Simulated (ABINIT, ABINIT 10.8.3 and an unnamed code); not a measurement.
**Do two plane-wave codes agree on BN (Qingsongite)?**

Aim: repeat a many-body step on BN (Qingsongite) in a second program.

Method: PBE and many-body steps on it, plane waves, in ABINIT 10.8.3 and the unnamed code.

Report form: the programs' logs are mostly left out.

## 1. Starting point

It takes space group F-43m (No. 216, cubic). The conventional cell has a = 3.615 Å, b = 3.615 Å, c = 3.615 Å, α = 90.00°, β = 90.00°, γ = 90.00°. Nearest to B lie 4 N at 1.57 Å. Nearest to N lie 4 B at 1.57 Å. Farther neighbours and most contacts between anions are not listed.

The cell and positions come from the Crystallography Open Database and are kept as given unless a step says otherwise.

## 2. Empty states on the mesh, 8×8×8 mesh, 226 bands

This step: ABINIT 10.8.3; DFT, PBE, plane waves, norm-conserving pseudopotentials.

The sums over transitions need many empty states on a uniform mesh; this step solves for them.

File run.abi:

```
acell 3*1.0 Angstrom
rprim 
  -0.000000000000 1.807500000000 1.807500000000
  1.807500000000 0.000000000000 1.807500000000
  1.807500000000 1.807500000000 -0.000000000000
ntypat 2
znucl 5 7
natom 2
typat 1 2
xred 
  0.000000000000 0.000000000000 0.000000000000
  0.250000000000 0.250000000000 0.250000000000
pp_dirpath "pseudos"
pseudos "B.upf, N.upf"
ecut 36
ngkpt 8 8 8
nshiftk 1
shiftk 0 0 0
kptopt 1
chksymbreak 0
irdden 1
istwfk *1
nband 226
prtvol 0
optdriver 6
gwr_task "HDIAGO"
paral_kgb 0
occopt 1
indata_prefix "in"
outdata_prefix "out"
tmpdata_prefix "tmp"
```

Launch:

```bash
$ OMP_NUM_THREADS=1 mpirun -n 4 abinit run.abi > log
```

Numbers from this step:

| Property | Result |
| --- | --- |
| gap | 4.535 eV |
| k of the valence top | 0, 0, 0 |
| k of the conduction bottom | 0.5, 0.5, 0 |
| least direct gap | 8.878 eV |
| k points computed | 29 |
| lowest point of the top converged band, above the valence top | 374.1121 eV |

On this mesh the gap is 4.535 eV.

The density comes from a self-consistent run that is not shown.

## 3. Screening, 8×8×8 mesh, 91 bands, screening to 283 eV

The RPA dielectric matrix is built and inverted for each q.

This step: RPA screening on PBE, plane waves, norm-conserving pseudopotentials.

run.abi: that of step 2 with these lines changed.

```diff
@@ -20,10 +20,11 @@
 chksymbreak 0
-irdden 1
 istwfk *1
-nband 226
-prtvol 0
-optdriver 6
-gwr_task "HDIAGO"
-paral_kgb 0
 occopt 1
+irdwfk 1
+optdriver 3
+nband 91
+ecuteps 10.4
+inclvkb 2
+awtr 1
+symchi 1
 indata_prefix "in"
```

Numbers from this step:

| Quantity | Value |
| --- | --- |
| ε∞ with local fields, on this mesh, along the program's q direction | 4.310 |
| the same without local fields | 4.661 |
| plasma frequency | 30.56 eV |
| plane waves in the screening matrix | 137 |

Local fields lower ε∞ by 8 %.

## 4. ABINIT, norm-conserving, Godby-Needs plasmon pole

The self-energy is evaluated for the states that the input lists, and the levels follow from it, in one-shot runs by the linearised quasiparticle equation.

This step: G0W0 on PBE, plane waves, norm-conserving pseudopotentials.

run.abi: that of step 3 with these lines changed.

```diff
@@ -23,8 +23,17 @@
 irdwfk 1
-optdriver 3
+optdriver 4
 nband 91
+gwcalctyp 0
+ecutsigx 36
+symsigma 1
+nkptgw 2
+kptgw 
+  0.0000000000 0.0000000000 0.0000000000
+  0.5000000000 0.5000000000 0.0000000000
+bdgw 
+  2 7
+  3 6
 ecuteps 10.4
-inclvkb 2
-awtr 1
-symchi 1
+irdscr 1
+ppmodel 1
 indata_prefix "in"
```

Numbers from this step:

```yaml
g0w0_gap_on_the_points_computed: 6.050 eV
starting_gap_on_the_mesh: 4.535 eV
k_of_the_valence_top: 0, 0, 0
k_of_the_conduction_bottom: 0.5, 0.5, 0
z_at_the_valence_top: 0.827
z_at_the_conduction_bottom: 0.854
least_direct_g0w0_gap_on_the_computed_points: 10.96 eV
```

The gap on the mesh goes from 4.53 eV to 6.05 eV, a correction of +1.52 eV.

## 5. Screening, 8×8×8 mesh, 91 bands, screening to 283 eV

This step: RPA screening on PBE, plane waves, norm-conserving pseudopotentials.

run.abi: that of step 4 with these lines changed.

```diff
@@ -23,17 +23,14 @@
 irdwfk 1
-optdriver 4
+optdriver 3
 nband 91
-gwcalctyp 0
-ecutsigx 36
-symsigma 1
-nkptgw 2
-kptgw 
-  0.0000000000 0.0000000000 0.0000000000
-  0.5000000000 0.5000000000 0.0000000000
-bdgw 
-  2 7
-  3 6
 ecuteps 10.4
-irdscr 1
-ppmodel 1
+inclvkb 2
+awtr 1
+symchi 1
+gwcalctyp 2
+nfreqre 16
+freqremax 40 eV
+nfreqim 8
+spmeth 1
+nomegasf 120
 indata_prefix "in"
```

Numbers from this step:

```yaml
eps_infinity_with_local_fields_on_this_mesh_along_the_program_s_q_direction: 4.337
the_same_without_local_fields: 4.692
plasma_frequency: 30.56 eV
plane_waves_in_the_screening_matrix: 137
```

## 6. ABINIT, norm-conserving, contour deformation

This step: G0W0 on PBE, plane waves, norm-conserving pseudopotentials.

run.abi: that of step 5 with these lines changed.

```diff
@@ -23,14 +23,16 @@
 irdwfk 1
-optdriver 3
+optdriver 4
 nband 91
+gwcalctyp 2
+ecutsigx 36
+symsigma 1
+nkptgw 2
+kptgw 
+  0.0000000000 0.0000000000 0.0000000000
+  0.5000000000 0.5000000000 0.0000000000
+bdgw 
+  2 7
+  3 6
 ecuteps 10.4
-inclvkb 2
-awtr 1
-symchi 1
-gwcalctyp 2
-nfreqre 16
-freqremax 40 eV
-nfreqim 8
-spmeth 1
-nomegasf 120
+irdscr 1
 indata_prefix "in"
```

This step gave:

```yaml
g0w0_gap_on_the_points_computed: 6.123 eV
starting_gap_on_the_mesh: 4.535 eV
k_of_the_valence_top: 0, 0, 0
k_of_the_conduction_bottom: 0.5, 0.5, 0
z_at_the_valence_top: 0.823
z_at_the_conduction_bottom: 0.851
least_direct_g0w0_gap_on_the_computed_points: 11.03 eV
```

Against G0W0 in ABINIT (8×8×8 mesh, 91 bands, screening to 283 eV, Godby-Needs plasmon pole), the gap moves by +0.073 eV.

## 7. The unnamed code, norm-conserving, Godby-Needs plasmon pole

This step: unnamed code; G0W0 on PBE, plane waves, norm-conserving pseudopotentials.

Now the one-shot GW correction: screening in the RPA, then the self-energy of the levels asked for.

File input.yaml:

```yaml
crystal:
  lattice:
    - [0.0, 1.8075, 1.8075]
    - [1.8075, 0.0, 1.8075]
    - [1.8075, 1.8075, 0.0]
  atoms:
    - { symbol: B, position: [0.0, 0.0, 0.0] }
    - { symbol: "N", position: [0.25, 0.25, 0.25] }
kpoints:
  mp_grid: { grid: [8, 8, 8] }
hamiltonian:
  xc: pbe
  pseudopotentials: { kind: nc, accuracy: standard }
scf:
  occupations: { method: fixed }
gw:
  n_empty_bands: 87
  ecut_chi: 283.0
  qp_bands: [v2, c2]
  qp_kpoints: [[0.0, 0.0, 0.0], [0.5, 0.5, 0.0]]
  screening: { model: godby_needs }
  pair_densities: pseudo
  plasmon_pole_fit_frequency: 30.5612
basis:
  ecutwfc: 979.61
```

Launch:

```bash
$ dft run input.yaml --threads 4 --pin off --max-ram 14745MiB --backend cpu --events-out ev --progress --plain --runs-dir out
```

The job ended after 17 s (4 threads; peak memory 0.58 GiB).

This step gave:

```
G0W0 gap on the points computed : 6.094 eV
starting gap on the mesh        : 4.535 eV
Z at the valence top            : 0.8261
Z at the conduction bottom      : 0.8535
k of the valence top            : 0, 0, 0
k of the conduction bottom      : 0, -0.5, -0.5
gap by the linearised equation  : 6.098 eV
```

Against G0W0 in ABINIT (8×8×8 mesh, 91 bands, screening to 283 eV, Godby-Needs plasmon pole), the gap moves by +0.044 eV.

## 8. The unnamed code, PAW, contour deformation

This step: G0W0 on PBE, plane waves, PAW.

input.yaml, the sections that differ from step 7:

```yaml
hamiltonian:
  xc: pbe
gw:
  n_empty_bands: 87
  ecut_chi: 283.0
  qp_bands: [v2, c2]
  qp_kpoints: [[0.0, 0.0, 0.0], [0.5, 0.5, 0.0]]
  screening: { model: contour_deformation }
# crystal, kpoints, scf: as in step 7
# basis: removed
```

It took 18 s on 4 threads; peak memory 0.29 GiB; 62 s of CPU time.

Numbers from this step:

| Item | Value |
| --- | --- |
| G0W0 gap on the points computed | 6.161 eV |
| starting gap on the mesh | 4.472 eV |
| Z at the valence top | 0.8241 |
| Z at the conduction bottom | 0.8526 |
| k of the valence top | 0, 0, 0 |
| k of the conduction bottom | 0, -0.5, -0.5 |
| gap by the linearised equation | 6.167 eV |

Against G0W0 in ABINIT (8×8×8 mesh, 91 bands, screening to 283 eV, contour deformation), the gap moves by +0.038 eV.

## 9. The unnamed code, norm-conserving, contour deformation

This step: G0W0 on PBE, plane waves, norm-conserving pseudopotentials.

input.yaml: that of step 8 with these lines changed.

```diff
@@ -12,2 +12,3 @@
   xc: pbe
+  pseudopotentials: { kind: nc, accuracy: standard }
 scf:
@@ -20 +21,4 @@
   screening: { model: contour_deformation }
+  pair_densities: pseudo
+basis:
+  ecutwfc: 979.61
```

Run time: 24 s. Hardware: 4 threads; peak memory 0.36 GiB; 93 s of CPU time.

Numbers from this step:

* G0W0 gap on the points computed: 6.173 eV
* starting gap on the mesh: 4.535 eV
* k of the valence top: 0, 0, 0
* k of the conduction bottom: 0, -0.5, -0.5
* gap by the linearised equation: 6.179 eV

Against G0W0 in ABINIT (8×8×8 mesh, 91 bands, screening to 283 eV, contour deformation), the gap moves by +0.050 eV.

## 10. The runs together

Times are wall times on the hardware named with each run, good to a factor of about two.

| run | mesh | bands | screening cutoff (eV) | DFT gap (eV) | gap on the mesh (eV) | direct (eV) | ε∞ used | time |
| --- | --- | --- | --- | --- | --- | --- | --- | --- |
| ABINIT, norm-conserving, Godby-Needs plasmon pole | 8×8×8 | 91 | 283 | 4.535 | 6.050 | 10.963 | 4.31 | - |
| ABINIT, norm-conserving, contour deformation | 8×8×8 | 91 | 283 | 4.535 | 6.123 | 11.025 | 4.34 | - |
| unnamed code, norm-conserving, Godby-Needs plasmon pole | 8×8×8 | 91 | 283 | 4.535 | 6.094 | - | 4.31 | 17 s |
| unnamed code, PAW, contour deformation | 8×8×8 | 91 | 283 | 4.472 | 6.161 | - | 4.37 | 18 s |
| unnamed code, norm-conserving, contour deformation | 8×8×8 | 91 | 283 | 4.535 | 6.173 | - | 4.31 | 24 s |

## 11. What came out

```
ABINIT, norm-conserving, Godby-Needs plasmon pole : 6.050 eV
ABINIT, norm-conserving, contour deformation      : 6.123 eV
unnamed code, norm-conserving, Godby-Needs plasmon pole : 6.094 eV
unnamed code, PAW, contour deformation                  : 6.161 eV
unnamed code, norm-conserving, contour deformation      : 6.173 eV
known limits                                      : not at the basis limit
```

**Reading.** The unnamed code, norm-conserving, Godby-Needs plasmon pole lies +0.044 eV from ABINIT, norm-conserving, Godby-Needs plasmon pole; the starts differ by −0.0003 eV and the shifts by +0.044 eV. The unnamed code solves the quasiparticle equation for its root while ABINIT linearises it; linearised, the unnamed code gives 6.098 eV, +0.048 eV from ABINIT. The unnamed code, PAW, contour deformation lies +0.038 eV from ABINIT, norm-conserving, contour deformation; the starts differ by −0.063 eV and the shifts by +0.102 eV. The unnamed code solves the quasiparticle equation for its root while ABINIT linearises it; linearised, the unnamed code gives 6.167 eV, +0.044 eV from ABINIT. The unnamed code, norm-conserving, contour deformation lies +0.050 eV from ABINIT, norm-conserving, contour deformation; the starts differ by −0.0003 eV and the shifts by +0.050 eV. The unnamed code solves the quasiparticle equation for its root while ABINIT linearises it; linearised, the unnamed code gives 6.179 eV, +0.056 eV from ABINIT. Rows with PAW differ in potentials and in the treatment of core-valence exchange; only pairs with norm-conserving files and the same frequency model test the programs themselves. The unnamed code builds its density on the GW mesh itself and its time holds the whole chain; ABINIT read a density from a denser mesh. Bands and cutoff are finite, so the gap is not at the basis limit. The miss can reach some tenths of an eV and take either sign; the mesh is an error of its own. In the G0W0 runs levels were corrected at 2 k points alone, so a gap called «on the mesh» is the least over those, and an edge elsewhere would be missed.

[Paths, hosts, dates, memory and timing lines, banners, echoed tables and standing remarks are left out of the program output.]

[Logs are printed without paths, hosts, clocks, repeated set-up lines and the standing remarks that a program may print on its own settings, such as how far it seeks lower states.]

[Runs of the session that timed out or met a known fault of the program may be left out.]

[Hosts, paths, dates, database ids (printed as entryN), source tags and the programs' standing remarks are cut or masked in the printed files.]

[G0W0 gaps are taken among the corrected bands and points alone; a level outside them can change the order at an edge.]

[Where the unnamed code stands beside ABINIT at settings called matched, ABINIT's density can come from a denser mesh and the files from another edition; pairs whose starting gaps differed by over 0.03 eV were left out, so agreement reads better than it is.]
